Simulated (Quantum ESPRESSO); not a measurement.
**MgS (Niningerite): potentials for phonons**

Wanted: the same phonon run on MgS (Niningerite) at several levels.

Method: DFT LDA, scalar-relativistic, plane waves, PseudoDojo norm-conserving pseudopotentials, in Quantum ESPRESSO 7.5.

**1. Set-up**

The structure is cubic, space group Fm-3m (No. 225). The conventional cell has a = 5.203 Å, b = 5.203 Å, c = 5.203 Å, α = 90.00°, β = 90.00°, γ = 90.00°. Nearest to Mg lie 6 S at 2.60 Å. S has 6 Mg at 2.60 Å nearest. Farther neighbours and most contacts between anions are not listed.

**2. A probe with smearing**

A cheap run with smearing and empty bands tells whether the crystal has a gap, which decides between fixed occupations and smearing later on.

probe.in

```
&control
   calculation = 'scf'
   prefix = 'x'
   outdir = './tmp'
   pseudo_dir = './pseudo'
   tprnfor = .true.
   tstress = .true.
   verbosity = 'high'
/
&system
   ibrav = 0
   nat = 2
   ntyp = 2
   ecutwfc = 84.0
   occupations = 'smearing'
   smearing = 'gaussian'
   degauss = 0.01
/
&electrons
   conv_thr = 1.0d-07
   mixing_beta = 0.7
   electron_maxstep = 100
/
ATOMIC_SPECIES
 Mg     24.3050  Mg.upf
 S      32.0600  S.upf
CELL_PARAMETERS angstrom
     0.000000000    2.601650000    2.601650000
     2.601650000    0.000000000    2.601650000
     2.601650000    2.601650000    0.000000000
ATOMIC_POSITIONS crystal
 Mg     0.000000000   0.000000000   0.000000000
 S      0.500000000   0.500000000   0.500000000
K_POINTS automatic
 6 6 6 0 0 0
```

On the command line:

```bash
OMP_NUM_THREADS=1 mpirun -n 4 pw.x -nk 4 -in probe.in > probe.out
```

Output:

```text
[banners, grids, parts of the stress and lines that vanish by symmetry left out]
Program PWSCF v.7.5
     Message from routine setup:
     using ibrav=0 with symmetry is DISCOURAGED, use correct ibrav instead
[...]
kinetic-energy cutoff     =      84.0000  Ry
     charge density cutoff     =     336.0000  Ry
     scf convergence threshold =      1.0E-07
[...]
Exchange-correlation= SLA  PW   NOGX NOGC
                           (   1   4   0   0   0   0   0)
[...]
48 Sym. Ops., with inversion, found
[...]
(     0          1          0      )
                  (     0          0          1      )
[...]
( -0.0000000  1.0000000  0.0000000 )
                  ( -0.0000000  0.0000000  1.0000000 )
[...]
(     1          0         -1      )
                  (     0          0         -1      )
[...]
(  0.0000000 -1.0000000 -0.0000000 )
[...]
(    -1          1          0      )
                  (     0          1         -1      )
[...]
( -1.0000000  0.0000000 -0.0000000 )
                  ( -0.0000000  1.0000000 -0.0000000 )
[...]
number of k points=    16  Gaussian smearing, width (Ry)=  0.0100
[...]
End of self-consistent calculation
[...]
the Fermi energy is     7.9961 ev
!    total energy              =    -140.89756117 Ry
[...]
convergence has been achieved in   6 iterations
[...]
atom    1 type  1   force =    -0.00000000    0.00000000    0.00000000
     atom    2 type  2   force =     0.00000000   -0.00000000   -0.00000000
[...]
Total force =     0.000000     Total SCF correction =     0.000000
[...]
total   stress  (Ry/bohr**3)                   (kbar)     P=      -31.47
[...]
XML data file, charge density, pseudopotentials, collected wavefunctions

   JOB DONE.
```

It took 2.8 s on 4 MPI ranks of Arm Neoverse V2, shared host; 11 s of CPU time.

This step gave:

```yaml
volume_per_atom: 17.61 Å³
pressure: -3.147 GPa
gap_on_the_k_mesh: 2.559 eV
```

A gap of 2.6 eV opens on this mesh, so the crystal is taken as an insulator; the start stands at -3.1 GPa.

**3. Relaxation**

The relaxation runs at a cutoff a fifth above that of the response, since stress converges more slowly with the basis than frequencies do. Forces and stress are brought to rest with tight thresholds.

relax.in

```
&control
   calculation = 'vc-relax'
   prefix = 'x'
   outdir = './tmp'
   pseudo_dir = './pseudo'
   tprnfor = .true.
   tstress = .true.
   forc_conv_thr = 2.0d-05
   etot_conv_thr = 1.0d-07
   nstep = 40
/
&system
   ibrav = 0
   nat = 2
   ntyp = 2
   ecutwfc = 101
   occupations = 'fixed'
   nbnd = 10
/
&electrons
   conv_thr = 1.0d-11
   mixing_beta = 0.7
   electron_maxstep = 100
/
&ions
/
&cell
   press_conv_thr = 0.2
/
ATOMIC_SPECIES
 Mg     24.3050  Mg.upf
 S      32.0600  S.upf
CELL_PARAMETERS angstrom
     0.000000000    2.601650000    2.601650000
     2.601650000    0.000000000    2.601650000
     2.601650000    2.601650000    0.000000000
ATOMIC_POSITIONS crystal
 Mg     0.000000000   0.000000000   0.000000000
 S      0.500000000   0.500000000   0.500000000
K_POINTS automatic
 6 6 6 0 0 0
```

On the command line:

```bash
OMP_NUM_THREADS=1 mpirun -n 4 pw.x -nk 4 -in relax.in > relax.out
```

Output:

```text
[banners, grids, parts of the stress and lines that vanish by symmetry left out]
[banner, memory and clock lines left out]
Program PWSCF v.7.5

[...]
kinetic-energy cutoff     =     101.0000  Ry
     charge density cutoff     =     404.0000  Ry
     scf convergence threshold =      1.0E-11
[...]
energy convergence thresh.=      1.0E-07
     force convergence thresh. =      2.0E-05
     press convergence thresh. =      2.0E-01
     Exchange-correlation= SLA  PW   NOGX NOGC
                           (   1   4   0   0   0   0   0)
[...]
48 Sym. Ops., with inversion, found
[...]
number of k points=    16
[...]
End of self-consistent calculation
[...]
highest occupied, lowest unoccupied level (ev):     6.1711    8.7305
!    total energy              =    -140.89759393 Ry
[...]
convergence has been achieved in  10 iterations
[...]
atom    1 type  1   force =    -0.00000000    0.00000000    0.00000000
     atom    2 type  2   force =     0.00000000   -0.00000000   -0.00000000
     Total force =     0.000000     Total SCF correction =     0.000000
[...]
total   stress  (Ry/bohr**3)                   (kbar)     P=      -31.42
[...]
number of bfgs steps    =   0
[...]
CELL_PARAMETERS (angstrom)
[...]
ATOMIC_POSITIONS (crystal)
Mg               0.0000000000        0.0000000000       -0.0000000000
S                0.5000000000        0.5000000000        0.5000000000
[...]
New effective cutoffs (rho, wfc):  407.35  102.08
[...]
End of self-consistent calculation
[...]
highest occupied, lowest unoccupied level (ev):     6.3580    8.9508
!    total energy              =    -140.89825536 Ry
[...]
convergence has been achieved in   6 iterations
[...]
atom    1 type  1   force =     0.00000000   -0.00000000   -0.00000000
     atom    2 type  2   force =     0.00000000   -0.00000000   -0.00000000
     Total force =     0.000000     Total SCF correction =     0.000000
[...]
total   stress  (Ry/bohr**3)                   (kbar)     P=      -19.79
[...]
number of bfgs steps    =   1
[...]
CELL_PARAMETERS (angstrom)
[...]
ATOMIC_POSITIONS (crystal)
Mg              -0.0000000000       -0.0000000000        0.0000000000
S                0.5000000000        0.5000000000        0.5000000000
[...]
New effective cutoffs (rho, wfc):  414.00  103.74
[...]
End of self-consistent calculation
[...]
highest occupied, lowest unoccupied level (ev):     6.6464    9.2891
!    total energy              =    -140.89865277 Ry
[...]
convergence has been achieved in   7 iterations
[...]
atom    1 type  1   force =     0.00000000   -0.00000000   -0.00000000
     atom    2 type  2   force =    -0.00000000    0.00000000    0.00000000
     Total force =     0.000000     Total SCF correction =     0.000000
[...]
total   stress  (Ry/bohr**3)                   (kbar)     P=       -0.67
[...]
number of bfgs steps    =   2
[...]
CELL_PARAMETERS (angstrom)
[...]
ATOMIC_POSITIONS (crystal)
[...]
New effective cutoffs (rho, wfc):  414.23  103.80
[...]
End of self-consistent calculation
[...]
highest occupied, lowest unoccupied level (ev):     6.6565    9.3010
!    total energy              =    -140.89865319 Ry
[...]
convergence has been achieved in   6 iterations
[...]
atom    1 type  1   force =     0.00000000    0.00000000    0.00000000
     atom    2 type  2   force =    -0.00000000   -0.00000000   -0.00000000
     Total force =     0.000000     Total SCF correction =     0.000000
[...]
total   stress  (Ry/bohr**3)                   (kbar)     P=        0.03
[...]
number of bfgs steps    =   3
[...]
small trust_radius: resetting bfgs history
[...]
CELL_PARAMETERS (angstrom)
[...]
ATOMIC_POSITIONS (crystal)
[...]
New effective cutoffs (rho, wfc):  414.22  103.80
[...]
End of self-consistent calculation
[...]
highest occupied, lowest unoccupied level (ev):     6.6564    9.3008
!    total energy              =    -140.89865319 Ry
[...]
convergence has been achieved in   3 iterations
[...]
atom    1 type  1   force =    -0.00000000   -0.00000000    0.00000000
     atom    2 type  2   force =     0.00000000    0.00000000   -0.00000000
     Total force =     0.000000     Total SCF correction =     0.000000
[...]
total   stress  (Ry/bohr**3)                   (kbar)     P=        0.02
[...]
bfgs converged in   5 scf cycles and   4 bfgs steps
[...]
End of BFGS Geometry Optimization
     Final enthalpy           =    -140.8986531910 Ry
     File ./tmp/x.bfgs deleted, as requested
[...]
CELL_PARAMETERS (angstrom)
[...]
ATOMIC_POSITIONS (crystal)
Mg              -0.0000000000       -0.0000000000        0.0000000000
S                0.5000000000        0.5000000000        0.5000000000
[...]
Final scf calculation at the relaxed structure.
[...]
kinetic-energy cutoff     =     101.0000  Ry
     charge density cutoff     =     404.0000  Ry
     scf convergence threshold =      1.0E-13
[...]
press convergence thresh. =      2.0E-01
     Exchange-correlation= SLA  PW   NOGX NOGC
                           (   1   4   0   0   0   0   0)
[...]
48 Sym. Ops., with inversion, found
[...]
number of k points=    16
[...]
End of self-consistent calculation
[...]
highest occupied, lowest unoccupied level (ev):     6.6564    9.3008
!    total energy              =    -140.89865104 Ry
[...]
convergence has been achieved in  11 iterations
[...]
atom    1 type  1   force =    -0.00000000    0.00000000    0.00000000
     atom    2 type  2   force =     0.00000000    0.00000000    0.00000000
     Total force =     0.000000     Total SCF correction =     0.000000
[...]
total   stress  (Ry/bohr**3)                   (kbar)     P=       -0.00
[...]
XML data file, charge density, pseudopotentials, collected wavefunctions
```

It took 14 s on 4 MPI ranks.

The steps of the relaxation:

| step | energy less that of the first step (eV) | largest force (eV/Å) | pressure (GPa) | volume (Å³) |
| --- | --- | --- | --- | --- |
| 1 | 0.0000 | 0.0000 | -3.14 | 35.22 |
| 2 | -0.0090 | 0.0000 | -1.98 | 34.66 |
| 3 | -0.0144 | 0.0000 | -0.07 | 33.83 |
| 4 | -0.0144 | 0.0000 | 0.00 | 33.80 |
| 5 | -0.0144 | 0.0000 | 0.00 | 33.80 |
| 6 | -0.0144 | 0.0000 | 0.00 | 33.80 |

| conventional cell, symmetrised | before | after | change |
| --- | --- | --- | --- |
| a (Å) | 5.203 | 5.132 | -1.4 % |
| b (Å) | 5.203 | 5.132 | -1.4 % |
| c (Å) | 5.203 | 5.132 | -1.4 % |
| volume (Å³/atom) | 17.61 | 16.90 | -4.0 % |

Final coordinates:

```
CELL_PARAMETERS angstrom
0.00000 2.56621 2.56621
2.56621 0.00000 2.56621
2.56621 2.56621 0.00000
ATOMIC_POSITIONS crystal
Mg 0.00000 0.00000 0.00000
S 0.50000 0.50000 0.50000
```

The last row of the table of steps is pw.x's closing run on a basis chosen anew for the final cell, so its energy can jump.

Numbers from this step:

```yaml
volume_per_atom: 16.90 Å³
pressure: 0 GPa
gap_on_the_k_mesh: 2.644 eV
```

The volume changes by -4.0 % from the cell with which this run began.

**4. Ground state**

Perturbation theory inherits every error of the wavefunctions, so the threshold is set near the limit of the arithmetic. With a gap, occupations are fixed, which also allows the response to an electric field.

scf.in

```
&control
   calculation = 'scf'
   prefix = 'x'
   outdir = './tmp'
   pseudo_dir = './pseudo'
   tprnfor = .true.
   tstress = .true.
/
&system
   ibrav = 0
   nat = 2
   ntyp = 2
   ecutwfc = 84.0
   occupations = 'fixed'
   nbnd = 10
/
&electrons
   conv_thr = 1.0d-12
   mixing_beta = 0.7
   electron_maxstep = 100
/
ATOMIC_SPECIES
 Mg     24.3050  Mg.upf
 S      32.0600  S.upf
CELL_PARAMETERS angstrom
     0.000000000    2.566206456    2.566206456
     2.566206456    0.000000000    2.566206456
     2.566206456    2.566206456    0.000000000
ATOMIC_POSITIONS crystal
 Mg     0.000000000   0.000000000   0.000000000
 S      0.500000000   0.500000000   0.500000000
K_POINTS automatic
 6 6 6 0 0 0
```

On the command line:

```bash
OMP_NUM_THREADS=1 mpirun -n 4 pw.x -nk 4 -in scf.in > scf.out
```

Output:

```text
[banners, grids, parts of the stress and lines that vanish by symmetry left out]
[banner, memory and clock lines left out]
Program PWSCF v.7.5

[...]
kinetic-energy cutoff     =      84.0000  Ry
     charge density cutoff     =     336.0000  Ry
     scf convergence threshold =      1.0E-12
[...]
Exchange-correlation= SLA  PW   NOGX NOGC
                           (   1   4   0   0   0   0   0)
[...]
48 Sym. Ops., with inversion, found
[...]
number of k points=    16
[...]
End of self-consistent calculation
[...]
highest occupied, lowest unoccupied level (ev):     6.6564    9.3009
!    total energy              =    -140.89861756 Ry
[...]
convergence has been achieved in  11 iterations
[...]
atom    1 type  1   force =    -0.00000000    0.00000000   -0.00000000
     atom    2 type  2   force =     0.00000000    0.00000000   -0.00000000
     Total force =     0.000000     Total SCF correction =     0.000000
[...]
total   stress  (Ry/bohr**3)                   (kbar)     P=       -0.15
[...]
XML data file, charge density, pseudopotentials, collected wavefunctions
```

The job ended after 3.7 s (4 MPI ranks).

Numbers from this step:

```
pressure          : -0.015 GPa
gap on the k-mesh : 2.645 eV
```

The cell stands at -0.015 GPa, close enough for phonons.

(Continued in part 2 of 3.)

[Host names and launcher messages were left out of these logs when they were recorded.]

[Logs are printed without paths, hosts, clocks, repeated set-up lines and the standing remarks that a program may print on its own settings, such as how far it seeks lower states.]

[Hosts, paths, dates, database ids (printed as entryN), source tags and the programs' standing remarks are cut or masked in the printed files.]
